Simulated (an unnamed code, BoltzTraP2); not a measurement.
# Band extrema and thermoelectric coefficients of BAs

Aim: where do the bands of BAs have their extrema, how heavy are electrons and holes, and what Seebeck coefficient follows?

Method: DFT LDA, scalar-relativistic, plane waves, PAW, in the unnamed code.

**What experiment says.**

“Optical properties of cubic boron arsenide” (2019, arxiv:1911.04914) reports for BAs, zinc blende, by spectroscopic ellipsometry (CVT-grown opaque bulk crystals, 300 K): band gap (direct gap from square of absorption coefficient, average of two …) about 4.12 eV [Extrapolated from square of absorption coefficient from ellipsometry; average of two …].

## Step 1: Starting point

Symmetry: F-43m, No. 216, cubic system. The conventional cell has a = 4.777 Å, b = 4.777 Å, c = 4.777 Å, α = 90.00°, β = 90.00°, γ = 90.00°. Nearest to B lie 4 As at 2.07 Å. As has 4 B at 2.07 Å nearest. Farther neighbours are not listed.

## Step 2: A first look on a coarse mesh

A cheap first run: it tells metal from semiconductor and sets the mesh and the occupations of what follows.

Contents of input.yaml:

```yaml
crystal:
  lattice:
    - [0.0, 2.3885, 2.3885]
    - [2.3885, 0.0, 2.3885]
    - [2.3885, 2.3885, 0.0]
  atoms:
    - { symbol: B, position: [0.0, 0.0, 0.0] }
    - { symbol: As, position: [0.75, 0.75, 0.75] }
kpoints:
  mp_grid: { grid: [6, 6, 6] }
hamiltonian:
  xc: lda
scf:
  occupations: { method: gaussian, width: 0.05 }
output:
  forces: true
  stress: true
  eigenvalues: true
```

The run is started by

```sh
> dft run input.yaml --threads 4 --pin off --max-ram 9216MiB --backend cpu --events-out ev --progress --plain --runs-dir out
```

Numbers of over 12 decimals in the logs are rounded to 6 here.

What it wrote:

```text
Engine: dft, x86_64-unknown-linux-gnu
Pseudopotentials: kind: paw
Pseudopotential: B, paw, valence charge 3, recommended cutoff 420 eV (normal), B.paw
Pseudopotential: As, paw, valence charge 15, recommended cutoff 420 eV (normal), As.paw
Functional definition: SPW92
  exchange = slater_x
  correlation = pw_c
Crystal: 2 atoms, lattice volume = 27.252 Å³
Basis set: ecut = 420 eV, 531 PW (Γ)
Bands: 13, of which v1, the nominal top of the filled ones, is band 9 counted from 1 (8 counted from 0)
Symmetry: 24 space group operations
Space group: F-43m (ITA 216), of the structure as read, at distance tolerance 3.0e-5 Å
k-points: 16 of 216 (time reversal used)
Non-local potential: B, projectors of the file, l = 0: 2, l = 1: 2, l = 2: 1
Non-local potential: As, projectors of the file, l = 0: 2, l = 1: 2, l = 2: 3, l = 3: 1
PAW form: soft (Blöchl's): semilocal exchange-correlation on the pseudo side does not see the compensation charge
PAW frozen core: B, regenerated for the run's functional, and the local potential with it (the file was generated under x = pbe(κ = 0.804, μ = 0.219515), c = pbe(β = 0.066725))
PAW frozen core: As, regenerated for the run's functional, and the local potential with it (the file was generated under x = pbe(κ = 0.804, μ = 0.219515), c = pbe(β = 0.066725))
PAW one-centre angular grid: B, 110 points (default); XC on 64 Gauss nodes
PAW one-centre angular grid: As, 590 points (default); XC on 64 Gauss nodes
Initial density: superposition of atomic densities (neutral atoms: chi_scale 0, normalization atom), corrected by the library's trained network
Initial wavefunctions: pseudopotential atomic-orbital guess
Functional: x = slater, c = lda
SCF iter   1: F=—  HF=-4923.505003 eV  |F-HF|=—  |Δ(HF+E_count)|=         —  Δρ=7.06e-3  dr2=1.36e-2  ethr=1.77e-3  ⟨swp⟩=5.7  Hψ=1183  notcnv=0
preconditioner: auto → none  [insulator: Δε(μ)=1.226 eV  Ē_g=12.353 eV  σ=0.050 eV  W_gap=1.00  n_scr=8 (ndim 8)  ℏωp=20.1 eV  f_vac=0.001  D(μ)=0.00/eV (n_scr^D=0)  ε∞_Penn≈3.7]
SCF iter   2: F=—  HF=-4923.500691 eV  |F-HF|=—  |Δ(HF+E_count)|=   4.31e-3  Δρ=2.13e-3  dr2=7.51e-4  ethr=7.58e-5  ⟨swp⟩=2.0  Hψ=414  notcnv=0
SCF iter   3: F=—  HF=-4923.500345 eV  |F-HF|=—  |Δ(HF+E_count)|=   3.47e-4  Δρ=1.03e-3  dr2=1.23e-4  ethr=4.17e-6  ⟨swp⟩=2.0  Hψ=350  notcnv=0
SCF iter   4: F=—  HF=-4923.500319 eV  |F-HF|=—  |Δ(HF+E_count)|=   2.62e-5  Δρ=3.61e-4  dr2=1.38e-5  ethr=6.83e-7  ⟨swp⟩=1.0  Hψ=208  notcnv=0
SCF iter   5: F=—  HF=-4923.500317 eV  |F-HF|=—  |Δ(HF+E_count)|=   1.56e-6  Δρ=5.99e-5  dr2=4.02e-7  ethr=7.64e-8  ⟨swp⟩=2.0  Hψ=340  notcnv=0
SCF iter   6: F=-4923.500317 eV  HF=-4923.500317 eV  |F-HF|=2.88e-10  |Δ(HF+E_count)|=   1.28e-8  Δρ=4.95e-6  dr2=2.28e-9  ethr=5.56e-10  ⟨swp⟩=4.8  Hψ=796  notcnv=0
SCF 1 converged in 6 iterations: F = -4923.500317 eV  dr2 = 2.28e-9
  greatest PAW one-centre occupation: 0.999 electrons in one spin orbital (limit 2), on the As atom at site 1 (counted from 0), in its partial waves of l = 2
SCF converged after 6 iterations
Free energy (F): -4923.500317 eV
Harris-Foulkes:  -4923.500317 eV  (|F-HF|=2.88e-10)
Internal energy: -4923.500317 eV  (E = F + TS)
E sigma→0 (E₀):  -4923.500317 eV
Fermi energy:    11.459890 eV
--- Per-component energies (eV) ---
  E_band       = -216.122043
  E_kinetic    = 152.713924
  E_local      = -1703.193192  (includes V_loc(G=0)·N_el)
  E_nonlocal   = -652.022217
  E_hartree    = 941.560412
  E_xc         = -111.066756
  E_vxc        = -117.903470  (∫ρ·V_xc dr)
  E_paw        = -1827.838563  (= ΣΔE_a)
  E_vpaw       = 221.161842  (= ΣTr[D̂ρ^β])
  E_aug_tail   = 0.000008  (compensation charges beyond the density's cutoff)
  E_ewald      = -1725.774997
  E_core_change = 2.121064  (= ΣΔE_core)
  E_smearing   = -0.000000  (= −TS)
  E_closure    = -0.000000  (closes the sum)
  Σ components = -4923.500317   (vs F -4923.500317, Δ=0.00e0)
--- Forces (eV/Å), atoms counted from 1 ---
  atom   1  B     -0.00000000     0.00000000     0.00000000
  atom   2  As    -0.00000000     0.00000000     0.00000000
  max |Σ_I F_I| component: 6.30e-16 eV/Å
--- Stress (GPa, compression-positive) ---
       -3.895581       0.000000      -0.000000
        0.000000      -3.895581       0.000000
        0.000000       0.000000      -3.895581
  P = ⅓ Tr σ = -3.8956 GPa (-38.956 kbar)
--- Band table (eV; the first three rows and the last of 16) ---
  k-point 0: bands = [... 5 lower, -4.5470, 10.8467, 10.8467, 10.8467, 14.0971, 14.0971, 14.0971, 15.4934]
  k-point 1: bands = [... 5 lower, -4.0959, 7.8988, 10.1668, 10.1668, 14.1066, 14.9811, 14.9811, 17.4417]
  k-point 2: bands = [... 5 lower, -2.8369, 4.1309, 9.3357, 9.3357, 13.6827, 15.6504, 15.6504, 19.4008]
  k-point 15: bands = [... 5 lower, -0.3135, 2.7696, 5.6916, 5.8847, 14.6011, 14.7455, 19.4649, 19.6312]
```

Run time: 0.3 s. Hardware: 4 threads of Intel Xeon Platinum 8488C (Sapphire Rapids), shared host; peak memory 0.33 GiB.

In the SCF lines HF is the Harris–Foulkes energy and dr2 the Hartree energy of the density residual, in eV; the loop may stop once dr2 is under the threshold and the program's other checks hold. Hψ counts applications of the Hamiltonian.

A gap read on the k-mesh alone can miss the band edges.

This step gave:

| Property | Result |
| --- | --- |
| free energy | -4923.5003 eV |
| pressure | -3.896 GPa |
| energy per atom | -2461.7502 eV |
| volume per atom | 13.63 Å³ |
| VBM k | 0, 0, 0 |
| CBM k | 0, 0.3333, 0.3333 |
| gap on the ground-state mesh | 1.228 eV |
| direct gap on the ground-state mesh | 3.250 eV |

The cell starts stretched (-3.9 GPa), and the mesh shows a gap of 1.23 eV.

## Step 3: Run at the given cell

The cell keeps its given size, so that the results do not carry the functional's error in volume. Symmetry or small forces leave the ions in place.

input.yaml, the sections that differ from step 2:

```yaml
kpoints:
  mp_grid: { grid: [10, 10, 10] }
scf:
  occupations: { method: gaussian, width: 0.02 }
output:
  forces: true
  stress: true
  eigenvalues: true
  populations: true
# crystal, hamiltonian: as in step 2
```

What it wrote:

```text
[...]
Crystal: 2 atoms, lattice volume = 27.252 Å³
Basis set: ecut = 420 eV, 531 PW (Γ)
Bands: 13, of which v1, the nominal top of the filled ones, is band 9 counted from 1 (8 counted from 0)
Symmetry: 24 space group operations
[...]
k-points: 47 of 1000 (time reversal used)
[...]
SCF iter   1: F=—  HF=-4923.523861 eV  |F-HF|=—  |Δ(HF+E_count)|=         —  Δρ=7.15e-3  dr2=1.40e-2  ethr=1.77e-3  ⟨swp⟩=6.0  Hψ=3360  notcnv=0
[...]
SCF iter   6: F=-4923.519197 eV  HF=-4923.519197 eV  |F-HF|=8.55e-11  |Δ(HF+E_count)|=   1.45e-8  Δρ=4.74e-6  dr2=2.15e-9  ethr=5.56e-10  ⟨swp⟩=4.1  Hψ=1931  notcnv=0
SCF 1 converged in 6 iterations: F = -4923.519197 eV  dr2 = 2.15e-9
[...]
SCF converged after 6 iterations
Free energy (F): -4923.519197 eV
[...]
Internal energy: -4923.519197 eV  (E = F + TS)
E sigma→0 (E₀):  -4923.519197 eV
Fermi energy:    11.405163 eV
[...]
--- Stress (GPa, compression-positive) ---
       -3.927545      -0.000000      -0.000000
        0.000000      -3.927545       0.000000
       -0.000000       0.000000      -3.927545
  P = ⅓ Tr σ = -3.9275 GPa (-39.275 kbar)
--- Band table (eV; the first three rows and the last of 47) ---
  k-point 0: bands = [... 5 lower, -4.5508, 10.8406, 10.8406, 10.8406, 14.0938, 14.0938, 14.0938, 15.4874]
  k-point 1: bands = [... 5 lower, -4.3873, 9.4512, 10.5398, 10.5398, 14.2244, 14.4895, 14.4895, 16.3644]
  k-point 2: bands = [... 5 lower, -3.9050, 7.0942, 9.9673, 9.9673, 14.0121, 15.2045, 15.2045, 17.9550]
  k-point 46: bands = [... 5 lower, -0.2925, 2.8551, 5.4769, 5.7304, 15.3352, 15.6152, 18.6440, 18.6775]
--- Löwdin populations: 2 sites ---
  site symbol       q [e]
     0      B      3.5644
     1     As     14.3988
  spilling = 0.002042 (of n_electrons = 18.000000)
```

Run time: 0.55 s. Hardware: 4 threads; peak memory 0.37 GiB.

This step gave:

```
free energy                         : -4923.5192 eV
pressure                            : -3.928 GPa
energy per atom                     : -2461.7596 eV
CBM k                               : 0, 0.4, 0.4
gap on the ground-state mesh        : 1.129 eV
direct gap on the ground-state mesh : 3.253 eV
```

For the gap on the ground-state mesh, step 2 gave 1.23 eV; this run, with k-mesh 10×10×10 and smearing width 0.02 eV, gives 1.13 eV.

## Step 4: Band mesh and path

Transport needs the bands over the whole zone. They are solved at fixed density on 24×24×24 points, with empty bands.

input.yaml, the sections that differ from step 3:

```yaml
kpoints:
  mp_grid: { grid: [10, 10, 10] }
  band_path:
    path:
      - [[0.0, 0.0, 0.0], [-0.5, -0.5, 0.0], [-0.375, -0.375, 0.25]]
      - [[-0.375, 0.0, 0.375], [0.0, 0.0, 0.0], [0.0, 0.0, 0.5], [-0.5, -0.25, 0.25], [-0.5, -0.5, 0.0]]
    npoints: 8
scf:
  occupations: { method: gaussian, width: 0.01 }
  n_extra_bands: 8
output:
  eigenvalues: true
  boltztrap: { nscf_kmesh: [24, 24, 24] }
checkpoint:
  read: start.run
  write: ck
  compress: false
  write_wavefunctions: false
  write_every: 100000
# crystal, hamiltonian: as in step 3
```

What it wrote:

```text
[...]
Crystal: 2 atoms, lattice volume = 27.252 Å³
Basis set: ecut = 420 eV, 531 PW (Γ)
Bands: 17, of which v1, the nominal top of the filled ones, is band 9 counted from 1 (8 counted from 0)
Symmetry: 24 space group operations
[...]
k-points: 47 of 1000 (time reversal used)
[...]
Stability of the state it starts from, as read at its close in the unpolarized treatment: not read negative (Ritz values of 1 − χ₀K, real part plus size of imaginary part, from 1.0 to 2.1, by its mixing steps under the symmetry group of the SCF that read it)
[...]
iter 1 solved again at ethr=1.51e-7 eV; its pass at ethr=3.10e-3 eV (dr2=2.72e-5 eV) is discarded
SCF iter   1: F=—  HF=-4923.519197 eV  |F-HF|=—  |Δ(HF+E_count)|=         —  Δρ=4.67e-6  dr2=2.10e-9  ethr=1.51e-7  ⟨swp⟩=3.0  Hψ=6369  notcnv=0
eigensolver tolerance schedule: the retry pair's looser diagonalisation over-reported the residual by 12976.42 of it (diagonalisation noise at 1.73 of the residual, at the tolerance the schedule requests for it); recorded, not acted on — ethr = c·dr2/N_el stays at c = 1.0e-1
[...]
SCF iter   2: F=-4923.519197 eV  HF=-4923.519197 eV  |F-HF|=1.30e-10  |Δ(HF+E_count)|=   1.99e-8  Δρ=2.43e-6  dr2=6.03e-10  ethr=1.17e-11  ⟨swp⟩=3.6  Hψ=2138  notcnv=0
SCF 1 converged in 2 iterations: F = -4923.519197 eV  dr2 = 6.03e-10
[...]
NSCF: frozen V_eff on 50 k-points
[...]
SCF converged after 2 iterations
Free energy (F): -4923.519197 eV
[...]
Internal energy: -4923.519197 eV  (E = F + TS)
E sigma→0 (E₀):  -4923.519197 eV
Fermi energy:    11.405250 eV
[...]
--- Band table (eV; the first three rows and the last of 47) ---
  k-point 0: bands = [... 5 lower, -4.5508, 10.8406, 10.8406, 10.8406, 14.0938, 14.0938, 14.0938, 15.4874, ... 4 higher]
  k-point 1: bands = [... 5 lower, -4.3873, 9.4512, 10.5398, 10.5398, 14.2244, 14.4895, 14.4895, 16.3644, ... 4 higher]
  k-point 2: bands = [... 5 lower, -3.9050, 7.0942, 9.9673, 9.9673, 14.0121, 15.2045, 15.2045, 17.9550, ... 4 higher]
  k-point 46: bands = [... 5 lower, -0.2925, 2.8551, 5.4768, 5.7304, 15.3352, 15.6152, 18.6440, 18.6775, ... 4 higher]
```

Elapsed: 2.2 s, on 4 threads; peak memory 0.4 GiB; 7.8 s of CPU time.

Electronic bands along the path, in eV, zero at the Fermi level of the run; v1 is the highest filled band, c1 the lowest empty one:

```csv
point,v3,v2,v1,c1,c2,c3,c4
Γ,-0.56,-0.56,-0.56,2.69,2.69,2.69,4.08
halfway,-4.63,-3.26,-3.26,1.05,3.91,6.78,6.78
X,-8.98,-4.63,-4.63,0.78,0.87,10.69,10.69
halfway,-8.87,-5.47,-4.48,0.98,2.18,10.04,10.12
U,-8.59,-6.53,-4.04,1.43,4.92,8.59,9.10
jump to K,-8.59,-6.53,-4.04,1.43,4.92,8.59,9.10
halfway,-5.67,-4.34,-1.70,3.37,4.31,5.17,6.35
Γ,-0.56,-0.56,-0.56,2.69,2.69,2.69,4.08
halfway,-5.49,-1.71,-1.71,2.47,4.06,4.06,7.24
L,-9.31,-2.38,-2.38,2.11,4.20,4.20,8.15
halfway,-8.79,-5.11,-3.63,3.35,4.17,6.83,8.39
W,-8.49,-6.06,-5.76,4.63,5.29,6.14,6.48
halfway,-8.77,-5.38,-5.26,2.31,2.35,9.07,9.31
X,-8.98,-4.63,-4.63,0.78,0.87,10.69,10.69
```

The electronic bands as a text plot (rows in eV, shown from -8.6 to 4.1 only):

```
    3.8 |+    ++                 ++++ ++   ++       ++ ++   +
    3.3 | +                   ++++++++   ++          ++
    2.8 |+      ++      +   ++       +++++++        +
    2.2 | +            +                    ++++++++         +
    1.7 |  +++    +        +                                  +
    1.2 |     ++   ++ +++++                                    ++
    0.7 |       +++++++                                         +
    0.1 |
   -0.4 |*                           ***
   -0.9 | *                      *****  ***
   -1.5 |                       *    *  *  **
   -2.0 |  **                      **        ***
   -2.5 |    *                **         **     *****
   -3.0 |    ***            **   ****                *
   -3.6 |                  *                        * *
   -4.1 |       ***      **     ***        *         * *
   -4.6 |     **   ******                               *      **
   -5.1 |             *       **                      *  *   **
   -5.7 |              **       *           *          *  ***
   -6.2 |       **       *  **                          ****
   -6.7 |                 **  **             **
   -7.2 |         *
   -7.8 |                   **
   -8.3 |          **      *                   *        ****
         Γ           X  U|K            Γ         L        W     X
```

The path shows an indirect gap of 1.15 eV (valence top at Γ, conduction bottom between Γ and X). The least direct gap is 3.25 eV.

## Step 5: Locating the extrema

An extremum need not lie on a mesh point. Small steps around each candidate give slope and curvature, and a Newton step moves towards the true extremum.

input.yaml, the sections that differ from step 4:

```yaml
kpoints:
  mp_grid: { grid: [10, 10, 10] }
output:
  eigenvalues: true
  eigenstates:
    kpoints:
      - [0.0, 0.416666667, 0.416666667]
      - [0.0, 0.434708863, 0.434708863]
      - [0.018042196, 0.416666667, 0.434708863]
      - [0.018042196, 0.434708863, 0.416666667]
      - [0.012757759, 0.429424426, 0.442182185]
      - [-0.012757759, 0.429424426, 0.416666667]
      - [0.012757759, 0.442182185, 0.429424426]
      - [-0.012757759, 0.416666667, 0.429424426]
      - [0.025515518, 0.429424426, 0.429424426]
      - [0.0, 0.403908908, 0.429424426]
      - [0.0, 0.398624471, 0.398624471]
      - [-0.018042196, 0.416666667, 0.398624471]
      - [-0.018042196, 0.398624471, 0.416666667]
      - [-0.012757759, 0.403908908, 0.391151149]
      - [0.012757759, 0.403908908, 0.416666667]
      - [-0.012757759, 0.391151149, 0.403908908]
      - [0.012757759, 0.416666667, 0.403908908]
      - [-0.025515518, 0.403908908, 0.403908908]
      - [0.0, 0.429424426, 0.403908908]
# crystal, hamiltonian, scf, checkpoint: as in step 4
```

What it wrote:

```text
[...]
Crystal: 2 atoms, lattice volume = 27.252 Å³
Basis set: ecut = 420 eV, 531 PW (Γ)
Bands: 17, of which v1, the nominal top of the filled ones, is band 9 counted from 1 (8 counted from 0)
Symmetry: 24 space group operations
[...]
k-points: 47 of 1000 (time reversal used)
[...]
SCF iter   2: F=-4923.519197 eV  HF=-4923.519197 eV  |F-HF|=1.30e-10  |Δ(HF+E_count)|=   1.99e-8  Δρ=2.43e-6  dr2=6.03e-10  ethr=1.17e-11  ⟨swp⟩=3.6  Hψ=2138  notcnv=0
SCF 1 converged in 2 iterations: F = -4923.519197 eV  dr2 = 6.03e-10
[...]
SCF converged after 2 iterations
Free energy (F): -4923.519197 eV
[...]
Internal energy: -4923.519197 eV  (E = F + TS)
E sigma→0 (E₀):  -4923.519197 eV
Fermi energy:    11.405250 eV
[...]
--- Band table (eV; the first three rows and the last of 47) ---
  k-point 0: bands = [... 5 lower, -4.5508, 10.8406, 10.8406, 10.8406, 14.0938, 14.0938, 14.0938, 15.4874, ... 4 higher]
  k-point 1: bands = [... 5 lower, -4.3873, 9.4512, 10.5398, 10.5398, 14.2244, 14.4895, 14.4895, 16.3644, ... 4 higher]
  k-point 2: bands = [... 5 lower, -3.9050, 7.0942, 9.9673, 9.9673, 14.0121, 15.2045, 15.2045, 17.9550, ... 4 higher]
  k-point 46: bands = [... 5 lower, -0.2925, 2.8551, 5.4768, 5.7304, 15.3352, 15.6152, 18.6440, 18.6775, ... 4 higher]
```

The job ended after 0.64 s (4 threads; peak memory 0.36 GiB; 1.8 s of CPU time).

## Step 6: Locating the extrema

input.yaml, the sections that differ from step 5:

```yaml
output:
  eigenvalues: true
  eigenstates:
    kpoints:
      - [0.0, 0.401184335, 0.401184335]
      - [0.0, 0.4071984, 0.4071984]
      - [0.006014065, 0.401184335, 0.4071984]
      - [0.006014065, 0.4071984, 0.401184335]
      - [0.004252586, 0.405436921, 0.409689508]
      - [-0.004252586, 0.405436921, 0.401184335]
      - [0.004252586, 0.409689508, 0.405436921]
      - [-0.004252586, 0.401184335, 0.405436921]
      - [0.008505173, 0.405436921, 0.405436921]
      - [0.0, 0.396931749, 0.405436921]
      - [0.0, 0.39517027, 0.39517027]
      - [-0.006014065, 0.401184335, 0.39517027]
      - [-0.006014065, 0.39517027, 0.401184335]
      - [-0.004252586, 0.396931749, 0.392679162]
      - [0.004252586, 0.396931749, 0.401184335]
      - [-0.004252586, 0.392679162, 0.396931749]
      - [0.004252586, 0.401184335, 0.396931749]
      - [-0.008505173, 0.396931749, 0.396931749]
      - [0.0, 0.405436921, 0.396931749]
# crystal, kpoints, hamiltonian, scf, checkpoint: as in step 5
```

What it wrote:

```text
[...]
Crystal: 2 atoms, lattice volume = 27.252 Å³
Basis set: ecut = 420 eV, 531 PW (Γ)
Bands: 17, of which v1, the nominal top of the filled ones, is band 9 counted from 1 (8 counted from 0)
Symmetry: 24 space group operations
[...]
k-points: 47 of 1000 (time reversal used)
[...]
--- Band table (eV; the first three rows and the last of 47) ---
  k-point 0: bands = [... 5 lower, -4.5508, 10.8406, 10.8406, 10.8406, 14.0938, 14.0938, 14.0938, 15.4874, ... 4 higher]
  k-point 1: bands = [... 5 lower, -4.3873, 9.4512, 10.5398, 10.5398, 14.2244, 14.4895, 14.4895, 16.3644, ... 4 higher]
  k-point 2: bands = [... 5 lower, -3.9050, 7.0942, 9.9673, 9.9673, 14.0121, 15.2045, 15.2045, 17.9550, ... 4 higher]
  k-point 46: bands = [... 5 lower, -0.2925, 2.8551, 5.4768, 5.7304, 15.3352, 15.6152, 18.6440, 18.6775, ... 4 higher]
[key lines of the parts left out:]
SCF converged after 2 iterations
Free energy (F): -4923.519197 eV
Fermi energy:    11.405250 eV
```

It took 1.7 s on 4 threads; peak memory 0.36 GiB.

[end of part 1 of 2]

[Launcher and loader lines and one remark on files are left out of these logs.]

[Logs are printed without paths, hosts, clocks, repeated set-up lines and the standing remarks that a program may print on its own settings, such as how far it seeks lower states.]

[Hosts, paths, dates, database ids (printed as entryN), source tags and the programs' standing remarks are cut or masked in the printed files.]
